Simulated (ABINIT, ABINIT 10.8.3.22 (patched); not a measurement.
## How the form of the self-energy moves the gap of MgS (F-43m)

Wanted: the gap of MgS (F-43m) under several approximations, with cost.

Program: ABINIT 10.8.3.22 (patched build). Level of theory: LDA and many-body steps on it, plane waves. Results are calculated unless marked as measured.

Report form: the programs' logs are mostly left out.

## (1) The starting structure

It takes space group F-43m (No. 216, cubic). Conventional cell: a = 5.666 Å, b = 5.666 Å, c = 5.666 Å, α = 90.00°, β = 90.00°, γ = 90.00°. Nearest to Mg lie 4 S at 2.45 Å. S has 4 Mg at 2.45 Å nearest. Farther neighbours and most contacts between anions are not listed.

The cell and positions are those that the Materials Project relaxed with its own functionals (PBE, PBE+U or r2SCAN), kept fixed. This is not the form that MgS usually takes at ambient conditions.

## (2) Empty states on the mesh, 4×4×4 mesh, 46 bands

This step: ABINIT 10.8.3.22 (patched build); DFT, LDA, plane waves, norm-conserving pseudopotentials.

The sums over transitions need many empty states on a uniform mesh; this step solves for them.

Contents of run.abi:

```
acell 3*1.0 Angstrom
rprim 
  -0.000000000000 2.833120046800 2.833120046800
  2.833120046800 -0.000000000000 2.833120046800
  2.833120046800 2.833120046800 -0.000000000000
ntypat 2
znucl 12 16
natom 2
typat 1 2
xred 
  0.000000000000 0.000000000000 0.000000000000
  0.750000000000 0.750000000000 0.750000000000
pp_dirpath "pseudos"
pseudos "Mg.upf, S.upf"
ecut 38
ngkpt 4 4 4
nshiftk 1
shiftk 0 0 0
kptopt 1
chksymbreak 0
iscf -2
irdden 1
istwfk *1
nband 46
nbdbuf 4
tolwfr 1e-09
nstep 60
prtvol 0
indata_prefix "in"
outdata_prefix "out"
tmpdata_prefix "tmp"
```

The run is started by

```console
$ abinit run.abi > log
```

The job ended after 19 s (1 MPI rank of Arm Neoverse V2, shared host; peak memory 0.08 GiB).

This step gave:

```yaml
gap: 3.165 eV
k_of_the_valence_top: 0, 0, 0
k_of_the_conduction_bottom: 0, 0, 0
least_direct_gap: 3.165 eV
k_points_computed: 8
lowest_point_of_the_top_converged_band_above_the_valence_top: 41.46 eV
```

On this mesh the gap is 3.165 eV.

The density comes from a self-consistent run that is not shown.

## (3) Screening, 4×4×4 mesh, 42 bands, screening to 122.5 eV

The RPA dielectric matrix is built and inverted for each q.

This step: RPA screening on LDA, plane waves, norm-conserving pseudopotentials.

run.abi: that of step 2 with these lines changed.

```diff
@@ -20,10 +20,11 @@
 chksymbreak 0
-iscf -2
-irdden 1
 istwfk *1
-nband 46
-nbdbuf 4
-tolwfr 1e-09
-nstep 60
-prtvol 0
+occopt 1
+irdwfk 1
+optdriver 3
+nband 42
+ecuteps 4.5
+inclvkb 2
+awtr 1
+symchi 1
 indata_prefix "in"
```

The run is started by

```console
$ abinit run.abi > log
```

The job ended after 13 s (1 MPI rank; peak memory 0.19 GiB).

This step gave:

```
ε∞ with local fields, on this mesh, along the program's q direction : 4.368
the same without local fields                                       : 5.146
plasma frequency                                                    : 22.02 eV
plane waves in the screening matrix                                 : 137
```

Local fields lower ε∞ by 15 %. On a Γ-centred mesh this coarse the value itself is usually too large, while a short band sum pulls it down.

## (4) G0W0, Godby-Needs plasmon pole

The self-energy is evaluated for the states that the input lists, and the levels follow from it, in one-shot runs by the linearised quasiparticle equation.

This step: G0W0 on LDA, plane waves, norm-conserving pseudopotentials.

run.abi: that of step 3 with these lines changed.

```diff
@@ -23,8 +23,15 @@
 irdwfk 1
-optdriver 3
+optdriver 4
 nband 42
+gwcalctyp 0
+ecutsigx 38
+symsigma 1
+nkptgw 1
+kptgw 
+  0.0000000000 0.0000000000 0.0000000000
+bdgw 
+  6 12
 ecuteps 4.5
-inclvkb 2
-awtr 1
-symchi 1
+irdscr 1
+ppmodel 1
 indata_prefix "in"
```

The run is started by

```console
$ abinit run.abi > log
```

It took 3.9 s on 1 MPI rank; peak memory 0.22 GiB.

Numbers from this step:

- G0W0 gap on the points computed: 4.932 eV
- starting gap on the mesh: 3.165 eV
- k of the valence top: 0, 0, 0
- k of the conduction bottom: 0, 0, 0
- Z at the valence top: 0.779
- Z at the conduction bottom: 0.817
- least direct G0W0 gap on the computed points: 4.932 eV

The gap on the mesh goes from 3.17 eV to 4.93 eV, a correction of +1.77 eV.

## (5) G0W0, Hybertsen-Louie plasmon pole

run.abi: that of step 4 with these lines changed.

```diff
@@ -35,3 +35,3 @@
 irdscr 1
-ppmodel 1
+ppmodel 2
 indata_prefix "in"
```

The run is started by

```console
$ abinit run.abi > log
```

The job ended after 4.2 s (1 MPI rank; peak memory 0.22 GiB).

This step gave:

- G0W0 gap on the points computed: 5.1 eV
- starting gap on the mesh: 3.165 eV
- k of the valence top: 0, 0, 0
- k of the conduction bottom: 0, 0, 0
- Z at the valence top: 0.851
- Z at the conduction bottom: 0.869
- least direct G0W0 gap on the computed points: 5.1 eV

Against G0W0 in ABINIT (4×4×4 mesh, 42 bands, screening to 122.5 eV, Godby-Needs plasmon pole), the gap moves by +0.168 eV.

## (6) G0W0, von der Linden-Horsch plasmon pole

run.abi: that of step 5 with these lines changed.

```diff
@@ -35,3 +35,3 @@
 irdscr 1
-ppmodel 2
+ppmodel 3
 indata_prefix "in"
```

The run is started by

```console
$ abinit run.abi > log
```

Elapsed: 2.8 s, on 1 MPI rank; peak memory 0.22 GiB.

Numbers from this step:

| Property | Result |
| --- | --- |
| G0W0 gap on the points computed | 5.013 eV |
| starting gap on the mesh | 3.165 eV |
| k of the valence top | 0, 0, 0 |
| k of the conduction bottom | 0, 0, 0 |
| least direct G0W0 gap on the computed points | 5.013 eV |

Against G0W0 in ABINIT (4×4×4 mesh, 42 bands, screening to 122.5 eV, Godby-Needs plasmon pole), the gap moves by +0.081 eV.

## (7) G0W0, Engel-Farid plasmon pole

run.abi: that of step 6 with these lines changed.

```diff
@@ -35,3 +35,3 @@
 irdscr 1
-ppmodel 3
+ppmodel 4
 indata_prefix "in"
```

The run is started by

```console
$ abinit run.abi > log
```

The job ended after 2.9 s (1 MPI rank; peak memory 0.22 GiB).

This step gave:

* G0W0 gap on the points computed: 4.981 eV
* starting gap on the mesh: 3.165 eV
* k of the valence top: 0, 0, 0
* k of the conduction bottom: 0, 0, 0
* least direct G0W0 gap on the computed points: 4.981 eV

Against G0W0 in ABINIT (4×4×4 mesh, 42 bands, screening to 122.5 eV, Godby-Needs plasmon pole), the gap moves by +0.049 eV.

## (8) One-shot SEX

This step: one-shot SEX on LDA, plane waves, norm-conserving pseudopotentials.

run.abi: that of step 7 with these lines changed.

```diff
@@ -25,3 +25,3 @@
 nband 42
-gwcalctyp 0
+gwcalctyp 6
 ecutsigx 38
@@ -35,3 +35,2 @@
 irdscr 1
-ppmodel 4
 indata_prefix "in"
```

The run is started by

```console
$ abinit run.abi > log
```

Wall time 2.1 s (1 MPI rank); peak memory 0.22 GiB.

This step gave:

| Item | Value |
| --- | --- |
| quasiparticle gap on the points computed | 3.663 eV |
| starting gap on the mesh | 3.165 eV |
| k of the valence top | 0, 0, 0 |
| k of the conduction bottom | 0, 0, 0 |
| least direct quasiparticle gap on the computed points | 3.663 eV |

Against G0W0 in ABINIT (4×4×4 mesh, 42 bands, screening to 122.5 eV, Godby-Needs plasmon pole), the gap moves by −1.269 eV.

## (9) One-shot COHSEX

This step: one-shot COHSEX on LDA, plane waves, norm-conserving pseudopotentials.

run.abi: that of step 8 with these lines changed.

```diff
@@ -25,3 +25,3 @@
 nband 42
-gwcalctyp 6
+gwcalctyp 7
 ecutsigx 38
```

The run is started by

```console
$ abinit run.abi > log
```

The job ended after 2.1 s (1 MPI rank; peak memory 0.22 GiB).

This step gave:

| Property | Result |
| --- | --- |
| quasiparticle gap on the points computed | 6.145 eV |
| starting gap on the mesh | 3.165 eV |
| k of the valence top | 0, 0, 0 |
| k of the conduction bottom | 0, 0, 0 |
| least direct quasiparticle gap on the computed points | 6.145 eV |

Against G0W0 in ABINIT (4×4×4 mesh, 42 bands, screening to 122.5 eV, Godby-Needs plasmon pole), the gap moves by +1.213 eV.

## (10) One-shot Hartree-Fock

This step: one-shot Hartree-Fock on LDA, plane waves, norm-conserving pseudopotentials.

run.abi: that of step 9 with these lines changed.

```diff
@@ -24,4 +24,4 @@
 optdriver 4
-nband 42
-gwcalctyp 7
+nband 12
+gwcalctyp 5
 ecutsigx 38
@@ -33,4 +33,4 @@
   6 12
-ecuteps 4.5
-irdscr 1
+ixc_sigma 40
+fftgw 31
 indata_prefix "in"
```

The run is started by

```console
$ abinit run.abi > log
```

Elapsed: 1.9 s, on 1 MPI rank; peak memory 0.2 GiB.

This step gave:

- quasiparticle gap on the points computed: 10.81 eV
- starting gap on the mesh: 3.165 eV
- k of the valence top: 0, 0, 0
- k of the conduction bottom: 0, 0, 0
- least direct quasiparticle gap on the computed points: 10.81 eV

Against G0W0 in ABINIT (4×4×4 mesh, 42 bands, screening to 122.5 eV, Godby-Needs plasmon pole), the gap moves by +5.874 eV.

## (11) Screening, 4×4×4 mesh, 42 bands, screening to 122.5 eV

This step: RPA screening on LDA, plane waves, norm-conserving pseudopotentials.

run.abi: that of step 10 with these lines changed.

```diff
@@ -23,14 +23,14 @@
 irdwfk 1
-optdriver 4
-nband 12
-gwcalctyp 5
-ecutsigx 38
-symsigma 1
-nkptgw 1
-kptgw 
-  0.0000000000 0.0000000000 0.0000000000
-bdgw 
-  6 12
-ixc_sigma 40
-fftgw 31
+optdriver 3
+nband 42
+ecuteps 4.5
+inclvkb 2
+awtr 1
+symchi 1
+gwcalctyp 2
+nfreqre 16
+freqremax 40 eV
+nfreqim 8
+spmeth 1
+nomegasf 120
 indata_prefix "in"
```

The run is started by

```console
$ abinit run.abi > log
```

Wall time 20 s (1 MPI rank); peak memory 0.23 GiB.

This step gave:

```yaml
eps_infinity_with_local_fields_on_this_mesh_along_the_program_s_q_direction: 4.399
the_same_without_local_fields: 5.186
plasma_frequency: 22.02 eV
plane_waves_in_the_screening_matrix: 137
```

## (12) G0W0, contour deformation

This step: G0W0 on LDA, plane waves, norm-conserving pseudopotentials.

run.abi: that of step 11 with these lines changed.

```diff
@@ -23,14 +23,14 @@
 irdwfk 1
-optdriver 3
+optdriver 4
 nband 42
+gwcalctyp 2
+ecutsigx 38
+symsigma 1
+nkptgw 1
+kptgw 
+  0.0000000000 0.0000000000 0.0000000000
+bdgw 
+  6 12
 ecuteps 4.5
-inclvkb 2
-awtr 1
-symchi 1
-gwcalctyp 2
-nfreqre 16
-freqremax 40 eV
-nfreqim 8
-spmeth 1
-nomegasf 120
+irdscr 1
 indata_prefix "in"
```

The run is started by

```console
$ abinit run.abi > log
```

The job ended after 3.4 s (1 MPI rank; peak memory 0.27 GiB).

This step gave:

```
G0W0 gap on the points computed              : 4.912 eV
starting gap on the mesh                     : 3.165 eV
k of the valence top                         : 0, 0, 0
k of the conduction bottom                   : 0, 0, 0
least direct G0W0 gap on the computed points : 4.912 eV
```

Against G0W0 in ABINIT (4×4×4 mesh, 42 bands, screening to 122.5 eV, Godby-Needs plasmon pole), the gap moves by −0.020 eV.

## (13) Screening, 4×4×4 mesh, 42 bands, screening to 122.5 eV

This step: RPA screening on LDA, plane waves, norm-conserving pseudopotentials.

run.abi: that of step 12 with these lines changed.

```diff
@@ -23,14 +23,11 @@
 irdwfk 1
-optdriver 4
+optdriver 3
 nband 42
-gwcalctyp 2
-ecutsigx 38
-symsigma 1
-nkptgw 1
-kptgw 
-  0.0000000000 0.0000000000 0.0000000000
-bdgw 
-  6 12
 ecuteps 4.5
-irdscr 1
+inclvkb 2
+awtr 1
+symchi 1
+gwcalctyp 1
+nfreqre 0
+nfreqim 16
 indata_prefix "in"
```

The run is started by

```console
$ abinit run.abi > log
```

Run time: 28 s. Hardware: 1 MPI rank; peak memory 0.19 GiB.

Numbers from this step:

```yaml
eps_infinity_with_local_fields_on_this_mesh_along_the_program_s_q_direction: 4.368
the_same_without_local_fields: 5.146
plasma_frequency: 22.02 eV
plane_waves_in_the_screening_matrix: 137
```

## (14) G0W0, analytic continuation

This step: G0W0 on LDA, plane waves, norm-conserving pseudopotentials.

run.abi: that of step 13 with these lines changed.

```diff
@@ -23,11 +23,16 @@
 irdwfk 1
-optdriver 3
+optdriver 4
 nband 42
+gwcalctyp 1
+ecutsigx 38
+symsigma 1
+nkptgw 1
+kptgw 
+  0.0000000000 0.0000000000 0.0000000000
+bdgw 
+  6 12
 ecuteps 4.5
-inclvkb 2
-awtr 1
-symchi 1
-gwcalctyp 1
-nfreqre 0
-nfreqim 16
+irdscr 1
+nomegasi 12
+omegasimax 25 eV
 indata_prefix "in"
```

The run is started by

```console
$ abinit run.abi > log
```

Run time: 3.8 s. Hardware: 1 MPI rank; peak memory 0.25 GiB.

Numbers from this step:

```
G0W0 gap on the points computed              : 4.905 eV
starting gap on the mesh                     : 3.165 eV
k of the valence top                         : 0, 0, 0
k of the conduction bottom                   : 0, 0, 0
least direct G0W0 gap on the computed points : 4.905 eV
```

Against G0W0 in ABINIT (4×4×4 mesh, 42 bands, screening to 122.5 eV, Godby-Needs plasmon pole), the gap moves by −0.027 eV.

## (15) The runs together

Times are wall times on 1 MPI rank of Arm Neoverse V2, shared host, good to a factor of about two. A run's time includes the screening step that it read.

```
                                     run   mesh  bands  screening cutoff (eV)  DFT gap (eV)  gap on the mesh (eV)  direct (eV)  ε∞ used   time
          G0W0, Godby-Needs plasmon pole  4×4×4     42                  122.5         3.165                 4.932        4.932     4.37   17 s
      G0W0, Hybertsen-Louie plasmon pole  4×4×4     42                  122.5         3.165                 5.100        5.100     4.37   17 s
G0W0, von der Linden-Horsch plasmon pole  4×4×4     42                  122.5         3.165                 5.013        5.013     4.37   16 s
          G0W0, Engel-Farid plasmon pole  4×4×4     42                  122.5         3.165                 4.981        4.981     4.37   16 s
                            one-shot SEX  4×4×4     42                  122.5         3.165                 3.663        3.663     4.37   15 s
                         one-shot COHSEX  4×4×4     42                  122.5         3.165                 6.145        6.145     4.37   15 s
                   one-shot Hartree-Fock  4×4×4      -                      -         3.165                10.806       10.806        -  1.9 s
               G0W0, contour deformation  4×4×4     42                  122.5         3.165                 4.912        4.912     4.40   24 s
             G0W0, analytic continuation  4×4×4     42                  122.5         3.165                 4.905        4.905     4.37   32 s
```

## (16) What came out

```json
{
  "G0W0, Godby-Needs plasmon pole": "4.932 eV",
  "G0W0, Hybertsen-Louie plasmon pole": "5.100 eV",
  "G0W0, von der Linden-Horsch plasmon pole": "5.013 eV",
  "G0W0, Engel-Farid plasmon pole": "4.981 eV",
  "one-shot SEX": "3.663 eV",
  "one-shot COHSEX": "6.145 eV",
  "one-shot Hartree-Fock": "10.806 eV",
  "G0W0, contour deformation": "4.912 eV",
  "G0W0, analytic continuation": "4.905 eV",
  "known limits": "not at the basis limit; coarse k mesh"
}
```

G0W0, Hybertsen-Louie plasmon pole: +0.168 eV against G0W0, Godby-Needs plasmon pole. G0W0, von der Linden-Horsch plasmon pole: +0.081 eV against G0W0, Godby-Needs plasmon pole. G0W0, Engel-Farid plasmon pole: +0.049 eV against G0W0, Godby-Needs plasmon pole. One-shot SEX: −1.269 eV against G0W0, Godby-Needs plasmon pole. One-shot COHSEX: +1.213 eV against G0W0, Godby-Needs plasmon pole. One-shot Hartree-Fock: +5.874 eV against G0W0, Godby-Needs plasmon pole. G0W0, contour deformation: −0.020 eV against G0W0, Godby-Needs plasmon pole. G0W0, analytic continuation: −0.027 eV against G0W0, Godby-Needs plasmon pole. Bare exchange alone opens the gap to 10.81 eV; against G0W0, correlation takes back 5.87 eV. Static COHSEX lies above G0W0: it lacks the factor Z and overstates the Coulomb hole of the filled states. Bands and cutoff are finite, so the gap is not at the basis limit. The miss can reach some tenths of an eV and take either sign; the mesh is an error of its own. In the G0W0 runs levels were corrected at 1 k point alone, so a gap called «on the mesh» is the least over those, and an edge elsewhere would be missed. The 4×4×4 mesh is coarse for this cell, which bears on the long-range parts of exchange and screening.

[Paths, hosts, dates, memory and timing lines, banners, echoed tables and standing remarks are left out of the program output.]

[Logs are printed without paths, hosts, clocks, repeated set-up lines and the standing remarks that a program may print on its own settings, such as how far it seeks lower states.]

[Runs of the session that timed out or met a known fault of the program may be left out.]

[Hosts, paths, dates, database ids (printed as entryN), source tags and the programs' standing remarks are cut or masked in the printed files.]

[G0W0 gaps are taken among the corrected bands and points alone; a level outside them can change the order at an edge.]

[Where the unnamed code stands beside ABINIT at settings called matched, ABINIT's density can come from a denser mesh and the files from another edition; pairs whose starting gaps differed by over 0.03 eV were left out, so agreement reads better than it is.]
